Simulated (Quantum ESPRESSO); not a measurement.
# Bands by layer and vacuum level of monolayer H-MoTe2, strain +4 %

Aim: the bands that angle-resolved photoemission would see on monolayer H-MoTe2, strain +4 %, and the vacuum level. Spin–orbit coupling is left out of the bands unless a step names it.

Calculated with Quantum ESPRESSO 7.5; DFT, PBEsol, plane waves, ultrasoft GBRV pseudopotentials, scalar-relativistic.

### 1. Set-up

Symmetry: P6_3/mmc, No. 194, hexagonal system. The conventional cell has a = 3.518 Å, b = 3.518 Å, c = 13.974 Å, α = 90.00°, β = 90.00°, γ = 120.00°. Nearest to Te lie 3 Mo at 2.72 Å. Nearest to Mo lie 6 Te at 2.72 Å. Farther neighbours and most contacts between anions are not listed.

Structure file:

```cif
data_structure
_symmetry_space_group_name_H-M 'P6_3/mmc'
_symmetry_Int_Tables_number 194
_cell_length_a 3.5182
_cell_length_b 3.5182
_cell_length_c 13.9736
_cell_angle_alpha 90.000
_cell_angle_beta 90.000
_cell_angle_gamma 120.000
_cell_volume 149.79
loop_
_atom_site_label
_atom_site_type_symbol
_atom_site_symmetry_multiplicity
_atom_site_Wyckoff_symbol
_atom_site_fract_x
_atom_site_fract_y
_atom_site_fract_z
_atom_site_occupancy
Te1 Te 4 f 0.66667 0.33333 0.37900 1
Mo1 Mo 2 c 0.66667 0.33333 0.75000 1
```

### 2. Projected DOS and spectra

projwfc.x splits the states by atom and shell, which the spectra need, since each shell has its own cross section.

projwfc.in

```
&projwfc
  prefix = 'pes'
  outdir = './tmp'
  filpdos = 'pes'
  ngauss = 0
  degauss = 0.00735
  DeltaE = 0.05
  Emin = -19.7
  Emax = 22.3
/
```

On the command line:

```bash
$ OMP_NUM_THREADS=1 mpirun -n 4 projwfc.x -nk 4 -in projwfc.in > projwfc.out
```

What it wrote:

```text
Program PROJWFC v.7.5 starts

     This program is part of the open-source Quantum ESPRESSO suite
     for quantum simulation of materials; please cite
         "P. Giannozzi et al., J. Phys.:Condens. Matter 21 395502 (2009);
         "P. Giannozzi et al., J. Phys.:Condens. Matter 29 465901 (2017);
         "P. Giannozzi et al., J. Chem. Phys. 152 154105 (2020);
          URL
     in publications or presentations arising from this work. More details at

     Parallel version (MPI & OpenMP), running on       4 processor cores
     Number of MPI processes:                 4
     Threads/MPI process:                     1

     MPI processes distributed on     1 nodes
     K-points division:     npool     =       4
     130545 MiB available memory on the printing compute node when the environment starts

     ./tmp/pes.save/

     IMPORTANT: XC functional enforced from input :
     Exchange-correlation= PBESOL
                           (   1   4  10   8   0   0   0)
     Any further DFT definition will be discarded
     Please, verify this is what you really want

     G-vector sticks info
     --------------------
     sticks:   dense  smooth     PW     G-vecs:    dense   smooth      PW
     Sum         595     499    151                48161    34661    5825

     Using Slab Decomposition

     Gaussian broadening (read from input): ngauss,degauss=   0    0.007350

     Calling projwave ....
     Subspace diagonalization in iterative solution of the eigenvalue problem:
     a serial algorithm will be used

  Problem Sizes
  natomwfc =           42
  nbnd     =           38
  nkstot   =           57
  npwx     =         4361
  nkb      =           88

     Atomic states used for projection
     (read from pseudopotential files):

     state #   1: atom   1 (Te ), wfc  1 (l=0 m= 1)
     state #   2: atom   1 (Te ), wfc  2 (l=1 m= 1)
     state #   3: atom   1 (Te ), wfc  2 (l=1 m= 2)
     state #   4: atom   1 (Te ), wfc  2 (l=1 m= 3)
     state #   5: atom   2 (Te ), wfc  1 (l=0 m= 1)
     state #   6: atom   2 (Te ), wfc  2 (l=1 m= 1)
     state #   7: atom   2 (Te ), wfc  2 (l=1 m= 2)
     state #   8: atom   2 (Te ), wfc  2 (l=1 m= 3)
     state #   9: atom   3 (Te ), wfc  1 (l=0 m= 1)
     state #  10: atom   3 (Te ), wfc  2 (l=1 m= 1)
     state #  11: atom   3 (Te ), wfc  2 (l=1 m= 2)
     state #  12: atom   3 (Te ), wfc  2 (l=1 m= 3)
     state #  13: atom   4 (Te ), wfc  1 (l=0 m= 1)
     state #  14: atom   4 (Te ), wfc  2 (l=1 m= 1)
     state #  15: atom   4 (Te ), wfc  2 (l=1 m= 2)
     state #  16: atom   4 (Te ), wfc  2 (l=1 m= 3)
     state #  17: atom   5 (Mo ), wfc  1 (l=0 m= 1)
     state #  18: atom   5 (Mo ), wfc  2 (l=1 m= 1)
     state #  19: atom   5 (Mo ), wfc  2 (l=1 m= 2)
     state #  20: atom   5 (Mo ), wfc  2 (l=1 m= 3)
     state #  21: atom   5 (Mo ), wfc  3 (l=2 m= 1)
     state #  22: atom   5 (Mo ), wfc  3 (l=2 m= 2)
     state #  23: atom   5 (Mo ), wfc  3 (l=2 m= 3)
     state #  24: atom   5 (Mo ), wfc  3 (l=2 m= 4)
     state #  25: atom   5 (Mo ), wfc  3 (l=2 m= 5)
     state #  26: atom   5 (Mo ), wfc  4 (l=0 m= 1)
     state #  27: atom   5 (Mo ), wfc  5 (l=1 m= 1)
     state #  28: atom   5 (Mo ), wfc  5 (l=1 m= 2)
     state #  29: atom   5 (Mo ), wfc  5 (l=1 m= 3)
     state #  30: atom   6 (Mo ), wfc  1 (l=0 m= 1)
     state #  31: atom   6 (Mo ), wfc  2 (l=1 m= 1)
     state #  32: atom   6 (Mo ), wfc  2 (l=1 m= 2)
     state #  33: atom   6 (Mo ), wfc  2 (l=1 m= 3)
     state #  34: atom   6 (Mo ), wfc  3 (l=2 m= 1)
     state #  35: atom   6 (Mo ), wfc  3 (l=2 m= 2)
     state #  36: atom   6 (Mo ), wfc  3 (l=2 m= 3)
     state #  37: atom   6 (Mo ), wfc  3 (l=2 m= 4)
     state #  38: atom   6 (Mo ), wfc  3 (l=2 m= 5)
     state #  39: atom   6 (Mo ), wfc  4 (l=0 m= 1)
     state #  40: atom   6 (Mo ), wfc  5 (l=1 m= 1)
     state #  41: atom   6 (Mo ), wfc  5 (l=1 m= 2)
     state #  42: atom   6 (Mo ), wfc  5 (l=1 m= 3)

 k =   0.0000000000  0.0000000000  0.0000000000
==== e(   1) =   -50.83886 eV ====
     psi = 0.487*[#  17]+0.487*[#  30]+0.004*[#   2]+0.004*[#   6]+0.004*[#  10]
          +0.004*[#  14]+0.002*[#  26]+0.002*[#  39]
    |psi|^2 = 1.000
==== e(   2) =   -50.83885 eV ====
     psi = 0.485*[#  17]+0.485*[#  30]+0.006*[#   2]+0.006*[#   6]+0.006*[#  10]
          +0.006*[#  14]+0.002*[#  26]+0.002*[#  39]
    |psi|^2 = 1.000
==== e(   3) =   -25.02673 eV ====
     psi = 0.492*[#  18]+0.492*[#  31]+0.002*[#  27]+0.002*[#  40]+0.002*[#   2]
          +0.002*[#   6]+0.002*[#  10]+0.002*[#  14]+0.001*[#   1]+0.001*[#   5]
          +0.001*[#   9]+0.001*[#  13]
    |psi|^2 = 1.000
==== e(   4) =   -25.02671 eV ====
     psi = 0.492*[#  18]+0.492*[#  31]+0.002*[#  27]+0.002*[#  40]+0.002*[#   2]
          +0.002*[#   6]+0.002*[#  10]+0.002*[#  14]+0.001*[#   1]+0.001*[#   5]
          +0.001*[#   9]+0.001*[#  13]
    |psi|^2 = 1.000
==== e(   5) =   -24.89384 eV ====
     psi = 0.247*[#  19]+0.247*[#  20]+0.247*[#  32]+0.247*[#  33]+0.002*[#  28]
          +0.002*[#  29]+0.002*[#  41]+0.002*[#  42]
    |psi|^2 = 1.000
==== e(   6) =   -24.89384 eV ====
     psi = 0.247*[#  19]+0.247*[#  20]+0.247*[#  32]+0.247*[#  33]+0.002*[#  28]
          +0.002*[#  29]+0.002*[#  41]+0.002*[#  42]
    |psi|^2 = 1.000
==== e(   7) =   -24.89383 eV ====
     psi = 0.247*[#  19]+0.247*[#  20]+0.247*[#  32]+0.247*[#  33]+0.002*[#  28]
          +0.002*[#  29]+0.002*[#  41]+0.002*[#  42]
    |psi|^2 = 1.000
==== e(   8) =   -24.89383 eV ====
     psi = 0.247*[#  19]+0.247*[#  20]+0.247*[#  32]+0.247*[#  33]+0.002*[#  28]
          +0.002*[#  29]+0.002*[#  41]+0.002*[#  42]
    |psi|^2 = 1.000
==== e(   9) =    -3.15634 eV ====
     psi = 0.182*[#  26]+0.182*[#  39]+0.156*[#   1]+0.156*[#   5]+0.156*[#   9]
          +0.156*[#  13]+0.004*[#  17]+0.004*[#  30]+0.002*[#  21]+0.002*[#  34]

    |psi|^2 = 1.000
==== e(  10) =    -2.83535 eV ====
     psi = 0.177*[#  26]+0.177*[#  39]+0.152*[#   1]+0.152*[#   5]+0.152*[#   9]
          +0.152*[#  13]+0.006*[#   2]+0.006*[#   6]+0.006*[#  10]+0.006*[#  14]
          +0.005*[#  17]+0.005*[#  30]+0.002*[#  21]+0.002*[#  34]
    |psi|^2 = 0.999
==== e(  11) =    -2.29719 eV ====
     psi = 0.236*[#  27]+0.236*[#  40]+0.128*[#   1]+0.128*[#   5]+0.128*[#   9]
          +0.128*[#  13]+0.004*[#  18]+0.004*[#  31]+0.002*[#   2]+0.002*[#   6]
          +0.002*[#  10]+0.002*[#  14]
    |psi|^2 = 0.999
==== e(  12) =    -1.79462 eV ====
     psi = 0.224*[#  27]+0.224*[#  40]+0.135*[#   1]+0.135*[#   5]+0.135*[#   9]
          +0.135*[#  13]+0.005*[#  18]+0.005*[#  31]
    |psi|^2 = 1.000
==== e(  13) =     3.99347 eV ====
     psi = 0.183*[#   2]+0.183*[#   6]+0.183*[#  10]+0.183*[#  14]+0.061*[#  21]
[...]
+0.027*[#  15]+0.027*[#  16]
[...]
+0.027*[#   4]+0.027*[#   7]+0.027*[#   8]+0.027*[#  11]+0.027*[#  12]
          +0.027*[#  15]+0.027*[#  16]
[...]
+0.003*[#   9]+0.003*[#  13]
[...]
+0.006*[#  26]+0.006*[#  39]+0.001*[#  17]+0.001*[#  30]
[...]
+0.056*[#  35]+0.056*[#  36]
[...]
+0.056*[#  35]+0.056*[#  36]
[...]
+0.051*[#  35]+0.051*[#  36]
[...]
+0.051*[#  35]+0.051*[#  36]
[...]
+0.007*[#  42]
[...]
+0.007*[#  42]
[...]
+0.008*[#  42]
[...]
+0.008*[#  42]
[...]
+0.002*[#   5]+0.002*[#   9]+0.002*[#  13]
[...]
k =   0.0000000000  0.0000000000  0.0629436938
[...]
+0.005*[#  14]+0.002*[#  26]+0.002*[#  39]
[...]
+0.006*[#  14]+0.002*[#  26]+0.002*[#  39]
[...]
+0.002*[#  29]+0.002*[#  41]+0.002*[#  42]
[...]
+0.002*[#  29]+0.002*[#  41]+0.002*[#  42]
[...]
+0.002*[#  29]+0.002*[#  41]+0.002*[#  42]
[...]
+0.002*[#  29]+0.002*[#  41]+0.002*[#  42]
[...]
+0.002*[#  34]
[...]
+0.002*[#   2]+0.002*[#   6]+0.002*[#  10]+0.002*[#  14]
[...]
+0.012*[#   9]+0.012*[#  13]+0.008*[#  17]+0.008*[#  30]
[...]
+0.023*[#   9]+0.023*[#  13]+0.007*[#  17]+0.007*[#  30]
[...]
+0.004*[#  26]+0.004*[#  39]+0.003*[#  18]+0.003*[#  31]
[...]
+0.003*[#  27]+0.003*[#  40]+0.002*[#  18]+0.002*[#  31]
[...]
+0.005*[#  26]+0.005*[#  39]+0.001*[#  17]+0.001*[#  30]
[...]
+0.001*[#  38]
[...]
+0.001*[#  38]
[...]
+0.001*[#   2]+0.001*[#   6]+0.001*[#  10]+0.001*[#  14]
[...]
k =   0.0000000000  0.0000000000 -0.1258873876
[...]
+0.005*[#  14]+0.002*[#  26]+0.002*[#  39]
[...]
+0.002*[#  34]
[...]
+0.002*[#  34]
[...]
+0.001*[#   2]+0.001*[#   6]+0.001*[#  10]+0.001*[#  14]
[...]
+0.001*[#   2]+0.001*[#   6]+0.001*[#  10]+0.001*[#  14]
[...]
+0.017*[#   9]+0.017*[#  13]+0.008*[#  17]+0.008*[#  30]
[...]
+0.017*[#   9]+0.017*[#  13]+0.008*[#  17]+0.008*[#  30]
[...]
+0.003*[#   9]+0.003*[#  13]+0.002*[#  18]+0.002*[#  31]
[...]
+0.005*[#  38]
[...]
+0.005*[#  38]
[...]
+0.005*[#  38]
[...]
+0.005*[#  38]
[...]
k =   0.0000000000  0.0962250449  0.0000000000
[...]
+0.001*[#  36]
[...]
+0.002*[#  42]
[...]
+0.002*[#  42]
[...]
k =   0.0000000000  0.0962250449  0.0629436938
[...]
k =   0.0000000000  0.0962250449 -0.1258873876
[...]
k =   0.0000000000  0.1924500897  0.0000000000
[...]
k =   0.0000000000  0.1924500897  0.0629436938
[...]
+0.002*[#  39]
[...]
+0.002*[#  39]
[...]
+0.002*[#  35]+0.002*[#  36]+0.001*[#  17]+0.001*[#  30]
[...]
+0.003*[#  35]+0.003*[#  36]+0.001*[#  17]+0.001*[#  30]
[...]
+0.010*[#  38]
[...]
+0.002*[#  31]
[...]
+0.009*[#  15]+0
[... cut ...]
 28]+0.004*[#  29]+0.004*[#  41]+0.004*[#  42]

[...]
+0.002*[#  29]+0.002*[#  41]+0.002*[#  42]
[...]
+0.002*[#  42]
[...]
+0.002*[#  42]
[...]
+0.001*[#  36]
[...]
+0.001*[#  36]
[...]
k =   0.2500000000  0.5292377467  0.0000000000
[...]
+0.002*[#   6]+0.002*[#  10]+0.002*[#  14]
[...]
+0.002*[#   6]+0.002*[#  10]+0.002*[#  14]
[...]
psi = 0.247*[#  19]+0.247*[#  20]+0.247*[#  32]+0.247*[#  33]
[...]
psi = 0.247*[#  19]+0.247*[#  20]+0.247*[#  32]+0.247*[#  33]
[...]
+0.002*[#  32]+0.002*[#  33]
[...]
+0.001*[#  12]+0.001*[#  15]+0.001*[#  16]
[...]
+0.002*[#   5]+0.002*[#   9]+0.002*[#  13]
[...]
+0.001*[#   9]+0.001*[#  13]
[...]
+0.001*[#  33]+0.001*[#  39]
[...]
+0.001*[#  20]+0.001*[#  32]+0.001*[#  33]
[...]
+0.002*[#  32]+0.002*[#  33]
[...]
+0.002*[#  32]+0.002*[#  33]
[...]
+0.014*[#   9]+0.014*[#  13]+0.001*[#  18]+0.001*[#  31]
[...]
+0.002*[#   2]+0.002*[#   6]+0.002*[#  10]+0.002*[#  14]
[...]
+0.001*[#   2]+0.001*[#   6]+0.001*[#  10]+0.001*[#  14]
[...]
+0.001*[#  28]+0.001*[#  29]+0.001*[#  41]+0.001*[#  42]
[...]
|psi|^2 = 0.992
==== e(  29) =    11.16806 eV ====
     psi = 0.136*[#  22]+0.136*[#  23]+0.136*[#  35]+0.136*[#  36]+0.042*[#   3]
[...]
+0.042*[#  15]+0.042*[#  16]
    |psi|^2 = 0.888
==== e(  30) =    11.86150 eV ====
     psi = 0.170*[#  24]+0.170*[#  25]+0.170*[#  37]+0.170*[#  38]+0.040*[#   2]
[...]
+0.002*[#  12]+0.002*[#  15]+0.002*[#  16]
    |psi|^2 = 0.962
==== e(  31) =    12.16165 eV ====
     psi = 0.165*[#  24]+0.165*[#  25]+0.165*[#  37]+0.165*[#  38]+0.059*[#   2]
[...]
+0.001*[#   5]+0.001*[#   9]+0.001*[#  13]
    |psi|^2 = 0.974
==== e(  32) =    12.19677 eV ====
     psi = 0.137*[#  22]+0.137*[#  23]+0.137*[#  35]+0.137*[#  36]+0.050*[#   3]
[...]
+0.050*[#  15]+0.050*[#  16]+0.002*[#  27]+0.002*[#  40]
    |psi|^2 = 0.954
==== e(  33) =    13.31244 eV ====
     psi = 0.128*[#  22]+0.128*[#  23]+0.128*[#  35]+0.128*[#  36]+0.084*[#   2]
[...]
+0.002*[#  15]+0.002*[#  16]
    |psi|^2 = 0.943
==== e(  34) =    14.15078 eV ====
     psi = 0.118*[#  22]+0.118*[#  23]+0.118*[#  35]+0.118*[#  36]+0.107*[#   2]
[...]
+0.016*[#   9]+0.016*[#  13]+0.002*[#   3]+0.002*[#   4]+0.002*[#   7]
          +0.002*[#   8]+0.002*[#  11]+0.002*[#  12]+0.002*[#  15]+0.002*[#  16]
          +0.003*[#  27]+0.003*[#  40]
    |psi|^2 = 0.989
==== e(  35) =    14.31461 eV ====
     psi = 0.087*[#  26]+0.087*[#  39]+0.062*[#  28]+0.062*[#  29]+0.062*[#  41]
          +0.062*[#  42]+0.026*[#  24]+0.026*[#  25]+0.026*[#  37]+0.026*[#  38]
          +0.011*[#   3]+0.011*[#   4]+0.011*[#   7]+0.011*[#   8]+0.011*[#  11]
          +0.011*[#  12]+0.011*[#  15]+0.011*[#  16]+0.006*[#   2]+0.006*[#   6]
          +0.006*[#  10]+0.006*[#  14]+0.002*[#   1]+0.002*[#   5]+0.002*[#   9]
          +0.002*[#  13]+0.002*[#  21]+0.002*[#  34]+0.001*[#  17]+0.001*[#  30]

    |psi|^2 = 0.657
==== e(  36) =    14.75141 eV ====
     psi = 0.114*[#  26]+0.114*[#  39]+0.066*[#  28]+0.066*[#  29]+0.066*[#  41]
          +0.066*[#  42]+0.018*[#  24]+0.018*[#  25]+0.018*[#  37]+0.018*[#  38]
          +0.013*[#   3]+0.013*[#   4]+0.013*[#   7]+0.013*[#   8]
```

It took 3.3 s on 4 MPI ranks of Intel Xeon at 2.70GHz, shared host.

This step gave:

```yaml
zero_of_energy: valence-band maximum
gap_from_the_dos_mesh: 0.681 eV
share_of_occupied_states_in_no_projected_shell: 0.0066 of the occupied states in the window
```

Maxima picked by a test of local sharpness, so broad peaks and shoulders can be missing; peaks within 0.45 eV of a curve's cut are left out. Valence peaks, by row:

| photon energy (eV) | binding energy (eV) | height (% of the maximum within 13 eV) | main shell | its share (%) |
| --- | --- | --- | --- | --- |
| 21.2 | 10.73 | 6.143 | Mo 4d | 86.75 |
| 21.2 | 4.783 | 43.45 | Mo 4d | 54.3 |
| 21.2 | 1.583 | 100 | Mo 4d | 75.06 |
| 21.2 | 0.6825 | 89.69 | Mo 4d | 83.33 |
| 150 | 10.93 | 37.27 | Te 5s | 81.43 |
| 150 | 4.783 | 44.86 | Mo 4d | 50.94 |
| 150 | 1.583 | 100 | Mo 4d | 72.66 |
| 150 | 0.6825 | 88.63 | Mo 4d | 81.62 |
| 1487 | 10.93 | 43.39 | Te 5s | 86.13 |
| 1487 | 4.783 | 55.31 | Te 5p | 65.31 |
| 1487 | 1.583 | 100 | Mo 4d | 50.82 |
| 1487 | 0.6825 | 79.93 | Mo 4d | 63.3 |
| 9252 | 10.93 | 100 | Te 5s | 96.47 |
| 9252 | 4.833 | 59.53 | Te 5p | 83.44 |
| 9252 | 3.433 | 68.67 | Te 5p | 73.72 |
| 9252 | 1.633 | 79.45 | Te 5p | 78.68 |
| 9252 | 0.6825 | 50.05 | Te 5p | 74.6 |

The spectra weight each projected shell by its atomic cross section (Dirac–Hartree–Slater) and angular factor, for unpolarised light with the analyser at 54.7° from the beam. Broadening, on top of any smearing of the DOS itself: a Gaussian of 0.45 eV and a Lorentzian of 0.1 eV plus 0.08 times the binding energy (full widths). Curves are cut 10 eV under the photon energy, above any shell that the free atom's threshold puts out of reach, or at the lower edge of the window: 11.2 eV at 21.2 eV, 14.8 eV at 150 eV, 14.8 eV at 1486.7 eV and 14.8 eV at 9251.7 eV. Dipole terms alone, which is rough above 3 keV; no background, satellites or final-state effects.

How the area divides among the shells (%):

| shell | 21.2 eV | 150 eV | 1486.7 eV | 9251.7 eV |
| --- | --- | --- | --- | --- |
| Mo 4d | 71.3 | 56.6 | 36.9 | 4.7 |
| Te 5s | 0.2 | 19.1 | 21.8 | 47.3 |
| Mo 5s | 0.0 | 0.9 | 0.9 | 1.7 |
| Te 5p | 28.3 | 22.7 | 39.5 | 45.6 |

(Part 1 of 4 ends here.)

[Logs are printed without paths, hosts, clocks, repeated set-up lines and the standing remarks that a program may print on its own settings, such as how far it seeks lower states.]

[Hosts, paths, dates, database ids (printed as entryN), source tags and the programs' standing remarks are cut or masked in the printed files.]

[Maps of the electrostatic potential energy from the unnamed code leave out the sawtooth potential of an applied field or a dipole correction, so their vacuum need not be flat; work functions include it.]
